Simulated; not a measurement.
# Angle-resolved view of bilayer HfBrN, part 2 of 3

Wanted: the bands by layer, the work function or ionisation potential, and valence spectra of bilayer HfBrN.

DFT, PBEsol, plane-wave PAW, default files, scalar-relativistic (the session's first sound run).

So far, gap on the k-mesh (eV): step 3 (relaxing the atoms) 2.03.

## (4) Layer-resolved bands, DOS and potential (continued)

This run's widths, added to any smearing of the DOS itself: Gaussian 0.45 eV, Lorentzian 0.05 eV plus 0.08 an eV of depth. Intensity against binding energy, zero at the valence-band maximum; values in % of the maximum within 13 eV:

| binding energy (eV) | 21.2 eV | 40.8 eV | 150 eV | 1486.7 eV | 5950 eV |
| --- | --- | --- | --- | --- | --- |
| -1 | 1.14 | 1.13 | 0.212 | 0.218 | 0.391 |
| 0 | 4.39 | 5.17 | 0.359 | 0.322 | 0.730 |
| 1 | 47.3 | 50.1 | 1.83 | 1.56 | 6.24 |
| 2 | 88.4 | 66.1 | 2.72 | 3.73 | 16.8 |
| 3 | 82.0 | 69.6 | 2.40 | 3.38 | 15.2 |
| 4 | 82.4 | 82.6 | 2.50 | 3.08 | 13.4 |
| 5 | 30.9 | 34.9 | 1.51 | 1.58 | 5.35 |
| 6 | 5.08 | 5.95 | 1.12 | 1.14 | 1.84 |
| 7 | 1.57 | 2.17 | 1.56 | 1.56 | 1.88 |
| 8 | 0.842 | 1.74 | 2.63 | 2.63 | 2.90 |
| 9 | 0.536 | 2.26 | 5.52 | 5.52 | 5.81 |
| 10 | 0.375 | 5.43 | 18.0 | 18.0 | 18.3 |
| 11 | - | 24.2 | 93.8 | 93.8 | 93.8 |
| 12 | - | 12.2 | 31.8 | 31.7 | 33.1 |
| 13 | - | 18.0 | 9.69 | 9.31 | 14.5 |
| 14 | - | 12.4 | 4.86 | 5.18 | 17.8 |
| 15 | - | 5.37 | 2.56 | 2.93 | 11.9 |
| 16 | - | 1.89 | 1.35 | 1.43 | 3.77 |

Maxima picked by a test of local sharpness, so broad peaks and shoulders can be missing; peaks within 0.45 eV of a curve's cut are left out. Valence peaks, by row:

| photon energy (eV) | binding energy (eV) | height (% of the maximum within 13 eV) | main shell | its share (%) |
| --- | --- | --- | --- | --- |
| 21.2 | 3.688 | 100 | Hf 5d | 35.76 |
| 21.2 | 1.788 | 92.42 | Br 4p | 61.97 |
| 40.8 | 13.14 | 18.4 | N 2s | 48.21 |
| 40.8 | 11.19 | 25.74 | Hf 4f | 83.41 |
| 40.8 | 3.688 | 100 | N 2p | 53.83 |
| 40.8 | 1.538 | 71.46 | N 2p | 59.21 |
| 150 | 11.14 | 100 | Hf 4f | 99.7 |
| 1487 | 11.14 | 100 | Hf 4f | 99.77 |
| 5950 | 14.29 | 19.21 | Br 4s | 76.15 |
| 5950 | 11.14 | 100 | Hf 4f | 98.63 |
| 5950 | 3.638 | 15.92 | Br 4p | 47.94 |
| 5950 | 1.838 | 17.2 | Br 4p | 80.07 |

The planar mean, electrostatic potential oscillates, so the rows of the table below give means over windows of 1 Å about each position, cut where the curve ends. Its maxima inside the range that stand out by 2 % of the span (Å: eV): 8.6: 1.03, 12.5: 0.905, 14.8: 4.62, 17.0: 0.905, 21.0: 1.03. Its minima: 7.7: -6.17, 10.9: -10.9, 13.4: -6.20, 16.1: -6.20, 18.6: -10.9, 21.8: -6.17.

From the valence-band maximum. Table of planar mean, electrostatic potential by z; means over each step:

z (Å), planar mean, electrostatic potential (eV) and a bar from the least value:
```
        0        6.0 ##############################
        1        6.0 ##############################
        2        6.0 ##############################
        3        6.0 ##############################
        4        6.0 ##############################
        5        6.0 ##############################
        6        5.8 ##############################
        7        0.7 #####################
        8       -3.7 #############
        9       -2.0 ################
       10       -9.4 ##
       11      -10.2 #
       12       -3.6 #############
       13       -2.5 ###############
       14       -1.5 #################
       15        3.1 #########################
       16       -4.8 ###########
       17       -0.7 ##################
       18       -7.6 ######
       19      -10.8 
       20       -6.2 ########
       21       -0.8 ##################
       22       -4.0 ############
       23        4.6 ############################
       24        6.0 ##############################
       25        6.0 ##############################
       26        6.0 ##############################
       27        6.0 ##############################
       28        6.0 ##############################
       29        6.0 ##############################
```

Shapes are the site's partial DOS without matrix elements, which overweights lines from ligand s bands. Intensity against emission energy less the core level's binding energy, zero at the valence-band maximum; read off at these points; 7 of 10 lines; values in % of the unpolarised maximum:

| emission energy less the core level's binding energy (eV) | Br K-beta valence | Br K-beta valence, E along x | Br K-beta valence, E along y | Br K-beta valence, E along z | Br L3-N1 | Hf L-beta5 | N K |
| --- | --- | --- | --- | --- | --- | --- | --- |
| -16.50 | 1.45 | 1.49 | 1.33 | 1.51 | 25.9 | 15.4 | 0.176 |
| -16.00 | 1.58 | 1.63 | 1.44 | 1.66 | 38.6 | 17.7 | 0.210 |
| -15.50 | 1.72 | 1.79 | 1.56 | 1.82 | 58.3 | 20.2 | 0.267 |
| -15.00 | 1.89 | 1.97 | 1.69 | 2.00 | 82.8 | 22.8 | 0.359 |
| -14.50 | 2.05 | 2.14 | 1.83 | 2.19 | 99.1 | 25.3 | 0.466 |
| -14.00 | 2.22 | 2.32 | 1.98 | 2.37 | 93.4 | 27.3 | 0.567 |
| -13.50 | 2.40 | 2.50 | 2.15 | 2.56 | 71.3 | 28.6 | 0.666 |
| -13.00 | 2.61 | 2.70 | 2.34 | 2.77 | 48.7 | 29.1 | 0.714 |
| -12.50 | 2.85 | 2.95 | 2.57 | 3.03 | 32.6 | 28.8 | 0.756 |
| -12.00 | 3.14 | 3.26 | 2.83 | 3.33 | 22.5 | 28.1 | 1.03 |
| -11.50 | 3.48 | 3.63 | 3.13 | 3.70 | 16.2 | 27.2 | 1.61 |
| -11.00 | 3.89 | 4.06 | 3.48 | 4.14 | 12.2 | 26.4 | 1.79 |
| -10.50 | 4.39 | 4.59 | 3.90 | 4.66 | 9.42 | 26.0 | 1.30 |
| -10.00 | 4.99 | 5.24 | 4.40 | 5.31 | 7.43 | 26.1 | 0.921 |
| -9.50 | 5.73 | 6.06 | 5.01 | 6.12 | 6.01 | 26.9 | 0.835 |
| -9.00 | 6.68 | 7.11 | 5.77 | 7.16 | 4.97 | 28.4 | 0.895 |
| -8.50 | 7.90 | 8.46 | 6.72 | 8.52 | 4.21 | 30.8 | 1.05 |
| -8.00 | 9.50 | 10.3 | 7.93 | 10.3 | 3.63 | 34.3 | 1.31 |
| -7.50 | 11.6 | 12.7 | 9.50 | 12.7 | 3.21 | 39.0 | 1.74 |
| -7.00 | 14.6 | 16.1 | 11.6 | 16.1 | 2.92 | 45.0 | 2.52 |
| -6.50 | 18.7 | 20.9 | 14.4 | 20.9 | 2.78 | 52.6 | 4.30 |
| -6.00 | 24.6 | 27.7 | 18.4 | 27.7 | 2.84 | 61.6 | 9.97 |
| -5.50 | 32.8 | 37.3 | 23.9 | 37.1 | 3.17 | 71.6 | 25.2 |
| -5.00 | 43.6 | 49.8 | 31.6 | 49.3 | 3.66 | 81.8 | 42.6 |
| -4.50 | 56.8 | 64.6 | 42.3 | 63.5 | 4.11 | 90.8 | 57.9 |
| -4.00 | 71.0 | 79.1 | 56.2 | 77.6 | 4.48 | 97.3 | 89.2 |
| -3.50 | 84.0 | 89.5 | 73.7 | 88.8 | 4.67 | 99.9 | 97.0 |
| -3.00 | 94.0 | 93.3 | 93.7 | 95.0 | 4.46 | 98.4 | 73.2 |
| -2.71 | 97.9 | 92.5 | 105 | 96.0 | 4.11 | 95.7 | 63.3 |
| -2.50 | 99.5 | 90.8 | 112 | 95.4 | 3.79 | 93.1 | 61.1 |
| -2.31 | 100.0 | 88.6 | 117 | 94.0 | 3.50 | 90.3 | 62.4 |
| -2.00 | 98.3 | 83.8 | 121 | 89.8 | 3.02 | 85.0 | 70.1 |
| -1.91 | 97.2 | 82.1 | 121 | 88.1 | 2.89 | 83.3 | 73.2 |
| -1.50 | 88.5 | 73.2 | 114 | 78.1 | 2.33 | 75.3 | 85.9 |
| -1.00 | 71.8 | 59.7 | 93.5 | 62.2 | 1.76 | 65.2 | 77.6 |
| -0.50 | 53.7 | 45.6 | 69.3 | 46.3 | 1.35 | 55.4 | 44.6 |
| 0.00 | 38.8 | 33.5 | 49.3 | 33.6 | 1.07 | 46.6 | 14.3 |
| 0.50 | 28.1 | 24.6 | 35.2 | 24.7 | 0.900 | 39.0 | 4.11 |
| 1.00 | 21.0 | 18.4 | 25.9 | 18.6 | 0.788 | 32.7 | 1.96 |

Shapes are the site's partial DOS without matrix elements, which overweights lines from ligand s bands. Emission peaks, by row:

| line | energy (eV) | height (%) |
| --- | --- | --- |
| Br K-beta valence | -2.338 | 100 |
| Br K-beta valence, E along x | -2.988 | 93.37 |
| Br K-beta valence, E along y | -1.938 | 121.4 |
| Br K-beta valence, E along z | -2.688 | 95.96 |
| Br L3-N1 | -14.39 | 100 |
| Hf L-beta5 | -3.438 | 100 |
| N K | -3.688 | 100 |
| N K | -1.388 | 87.23 |
| N K, E along x | -3.738 | 105.8 |
| N K, E along x | -1.388 | 90.53 |
| N K, E along y | -3.638 | 109.3 |
| N K, E along y | -0.788 | 62.49 |
| N K, E along z | -3.588 | 86.01 |
| N K, E along z | -1.488 | 123 |

The spectra weight each projected shell by its atomic cross section (Dirac–Hartree–Slater) and angular factor, for unpolarised light with the analyser at 45° from the beam. Broadening, on top of any smearing of the DOS itself: a Gaussian of 0.45 eV and a Lorentzian of 0.05 eV plus 0.08 times the binding energy (full widths), Fermi edge at 300 K. Each atom is damped by exp[−depth/(λ cos θ)], θ = 45° from the normal, λ from the universal curve. Curves are cut 10 eV under the photon energy, above any shell that the free atom's threshold puts out of reach, or at the lower edge of the window: 10.1 eV at 21.2 eV, 16.8 eV at 40.8 eV, 16.8 eV at 150 eV, 16.8 eV at 1486.7 eV and 16.8 eV at 5950 eV. A star in tables and legends marks shells that hold the states left over by the projection (0.3 % of the filled ones), a stand-in for orbitals that the files don't project on. Dipole terms alone, which is rough above 3 keV; no background, satellites or final-state effects.

How the area divides among the shells (%):

| shell | 21.2 eV | 40.8 eV | 150 eV | 1486.7 eV | 5950 eV |
| --- | --- | --- | --- | --- | --- |
| Br 4s | 0.0 | 1.3 | 1.0 | 1.8 | 12.8 |
| Br 4p | 42.1 | 13.0 | 2.0 | 3.9 | 13.3 |
| Hf 5d | 25.7 | 25.6 | 0.2 | 2.2 | 8.1 |
| Hf 4f | 0.0 | 9.1 | 92.5 | 91.3 | 63.4 |
| N 2s | 0.0 | 5.6 | 1.7 | 0.6 | 1.3 |
| N 2p | 32.2 | 45.3 | 2.5 | 0.1 | 0.1 |

Regions along c: top from 18.9 to 25.8 Å, middle from 11.8 to 17.7 Å.

States with weight above 0.08 nearest the zero at X of the zone, within the window kept, -5.5 to 5.0 eV (levels that the program groups as degenerate share a row):

| E (eV) | weight, total | weight, top | weight, middle |
| --- | --- | --- | --- |
| -3.56 | 2.00 | 0.56 | 0.46 |
| -3.33 | 2.00 | 0.49 | 0.36 |
| -3.21 | 2.00 | 0.56 | 0.17 |
| -3.20 | 2.00 | 0.44 | 0.10 |
| -2.80 | 2.00 | 0.69 | 0.37 |
| -2.63 | 2.00 | 0.31 | 1.01 |
| -1.37 | 2.00 | 0.50 | 0.05 |
| -1.36 | 2.00 | 0.49 | 0.25 |
| -1.34 | 2.00 | 0.07 | 1.83 |
| -1.25 | 2.00 | 0.94 | 0.01 |

States with weight above 0.08 nearest the zero at Γ of the zone, within the window kept, -5.5 to 5.0 eV (levels that the program groups as degenerate share a row):

| E (eV) | weight, total | weight, top | weight, middle |
| --- | --- | --- | --- |
| -1.85 | 1.00 | 0.47 | 0.04 |
| -1.84 | 1.00 | 0.49 | 0.01 |
| -1.79 | 1.00 | 0.10 | 0.68 |
| -1.60 | 1.00 | 0.03 | 0.91 |
| -1.45 | 1.00 | 0.24 | 0.47 |
| -1.26 | 1.00 | 0.27 | 0.39 |
| -0.74 | 1.00 | 0.29 | 0.17 |
| -0.61 | 1.00 | 0.23 | 0.34 |
| -0.02 | 1.00 | 0.25 | 0.03 |
| 0.00 | 1.00 | 0.25 | 0.04 |

States with weight above 0.08 nearest the zero at Y of the zone, within the window kept, -5.5 to 5.0 eV (levels that the program groups as degenerate share a row):

| E (eV) | weight, total | weight, top | weight, middle |
| --- | --- | --- | --- |
| -3.60 | 2.00 | 0.61 | 0.34 |
| -3.59 | 2.00 | 0.38 | 0.05 |
| -3.36 | 2.00 | 0.54 | 0.82 |
| -2.77 | 2.00 | 0.60 | 0.69 |
| -1.99 | 2.00 | 0.63 | 0.35 |
| -1.50 | 2.00 | 0.35 | 1.01 |
| -1.28 | 2.00 | 0.12 | 1.71 |
| -1.21 | 2.00 | 0.89 | 0.02 |
| 3.03 | 2.00 | 0.45 | 0.58 |
| 3.07 | 2.00 | 0.55 | 0.36 |

States with weight above 0.08 nearest the zero at S of the zone, within the window kept, -5.5 to 5.0 eV (levels that the program groups as degenerate share a row):

| E (eV) | weight, total | weight, top | weight, middle |
| --- | --- | --- | --- |
| -3.01 | 2.00 | 0.03 | 1.75 |
| -2.89 | 2.00 | 0.96 | 0.03 |
| -2.75 | 2.00 | 0.45 | 0.44 |
| -2.65 | 2.00 | 0.54 | 0.38 |
| -2.02 | 2.00 | 0.53 | 0.59 |
| -1.88 | 2.00 | 0.51 | 0.21 |
| -1.86 | 2.00 | 0.48 | 0.71 |
| -1.84 | 2.00 | 0.49 | 0.25 |
| 3.48 | 2.00 | 0.15 | 1.04 |
| 3.51 | 2.00 | 0.49 | 0.29 |

The largest force component on a free atom is 0.072 eV/Å. The relaxation held a dispersion term that this run leaves out, so the two needn't agree; the term doesn't enter the levels.

## (5) With spin–orbit coupling

This step: DFT, PBEsol, plane-wave PAW, default files, with spin-orbit coupling.

Spin–orbit coupling splits and shifts levels of heavy atoms, so the bands are solved again with spinors.

The input, input.yaml:

```yaml
crystal:
  lattice:
    - [3.5217393685, 0.0, 0.0]
    - [0.0, 4.083295421, 0.0]
    - [0.0, 0.0, 29.5098184]
  atoms:
    - { symbol: Br, position: [0.5, 0.5, 0.7396776409] }
    - { symbol: Hf, position: [0.0, 0.5, 0.6698385971] }
    - { symbol: "N", position: [0.0, 0.0, 0.6513913967] }
    - { symbol: "N", position: [0.5, 0.5, 0.6300976549] }
    - { symbol: Hf, position: [0.5, 0.0, 0.6116688078] }
    - { symbol: Br, position: [0.0, 0.0, 0.542135445] }
    - { symbol: Br, position: [0.5, 0.5, 0.457864555] }
    - { symbol: Hf, position: [0.0, 0.5, 0.3883311922] }
    - { symbol: "N", position: [0.0, 0.0, 0.3699023451] }
    - { symbol: "N", position: [0.5, 0.5, 0.3486086033] }
    - { symbol: Hf, position: [0.5, 0.0, 0.3301614029] }
    - { symbol: Br, position: [0.0, 0.0, 0.2603223591] }
kpoints:
  mp_grid: { grid: [8, 6, 1] }
  band_path:
    path:
      - [0.5, 0.0, 0.0]
      - [0.0, 0.0, 0.0]
      - [0.0, 0.5, 0.0]
      - [0.5, 0.5, 0.0]
      - [0.5, 0.0, 0.0]
    npoints: 15
scf:
  occupations: { method: fermi_dirac, width: 0.02 }
  n_extra_bands: 28
hamiltonian:
  xc: pbesol
  pseudopotentials: { kind: paw_fr }
output:
  forces: true
  write_potential: true
  volumetric_format: []
  fatbands: true
magnetization:
  noncollinear: true
  spin_orbit: true
```

Command:

```sh
$ dft run input.yaml --threads 4 --pin off --max-ram 14336MiB --backend cpu --events-out ev --progress --plain --runs-dir out
```

Wall time 11 min (4 threads of Intel Xeon at 2.70GHz, shared host); peak memory 6.5 GiB; 42 min of CPU time.

Numbers from this step:

| Property | Result |
| --- | --- |
| free energy | -74946.7101 eV |
| Fermi energy | 3.705 eV |
| gap on the k-mesh | 2.043 eV |
| gap on the path | 2.043 eV |
| least direct gap on the path | 2.043 eV |
| valence top on path | 0 eV |
| ionisation potential, upper face | 6.023 eV |
| upper vacuum level less the lowest empty level (Kohn–Sham affinity) | 3.98 eV |
| ionisation potential, lower face | 6.023 eV |

The electronic bands at the labelled points (eV, zero at the valence-band maximum; v1 is the highest filled band, c1 the lowest empty one):

| point | v4 | v3 | v2 | v1 | c1 | c2 | c3 | c4 |
| --- | --- | --- | --- | --- | --- | --- | --- | --- |
| X | -1.22 | -1.22 | -1.22 | -1.22 | 3.79 | 3.79 | 3.79 | 3.79 |
| 0.47 of the way | -1.08 | -1.08 | -1.00 | -1.00 | 3.17 | 3.17 | 3.21 | 3.21 |
| Γ | -0.01 | -0.01 | 0.00 | 0.00 | 2.04 | 2.04 | 2.04 | 2.04 |
| 0.47 of the way | -0.92 | -0.92 | -0.86 | -0.86 | 3.23 | 3.23 | 3.24 | 3.24 |
| Y | -1.15 | -1.15 | -1.15 | -1.15 | 3.03 | 3.03 | 3.03 | 3.03 |
| 0.47 of the way | -1.49 | -1.49 | -1.43 | -1.43 | 3.09 | 3.09 | 3.11 | 3.11 |
| S | -1.79 | -1.79 | -1.79 | -1.79 | 3.41 | 3.41 | 3.41 | 3.41 |
| 0.53 of the way | -0.79 | -0.79 | -0.78 | -0.78 | 3.10 | 3.10 | 3.14 | 3.14 |
| X | -1.22 | -1.22 | -1.22 | -1.22 | 3.79 | 3.79 | 3.79 | 3.79 |

Side by side:

| quantity | this run | base run | difference |
| --- | --- | --- | --- |
| ionisation potential, upper face (eV) | 6.0229 | 6.031 | -0.00810 |
| upper vacuum level less the lowest empty level (Kohn–Sham affinity) (eV) | 3.98 | 4.0007 | -0.0207 |
| gap on the k-mesh (eV) | 2.0429 | 2.0303 | 0.0126 |

The path shows a direct gap of 2.04 eV (valence top at Γ, conduction bottom at Γ).

(Part 2 of 3 ends here.)

[Logs are printed without paths, hosts, clocks, repeated set-up lines and the standing remarks that a program may print on its own settings, such as how far it seeks lower states.]

[Hosts, paths, dates, database ids (printed as entryN), source tags and the programs' standing remarks are cut or masked in the printed files.]

[Maps of the electrostatic potential energy from the program leave out the sawtooth potential of an applied field or a dipole correction, so their vacuum need not be flat; work functions include it.]
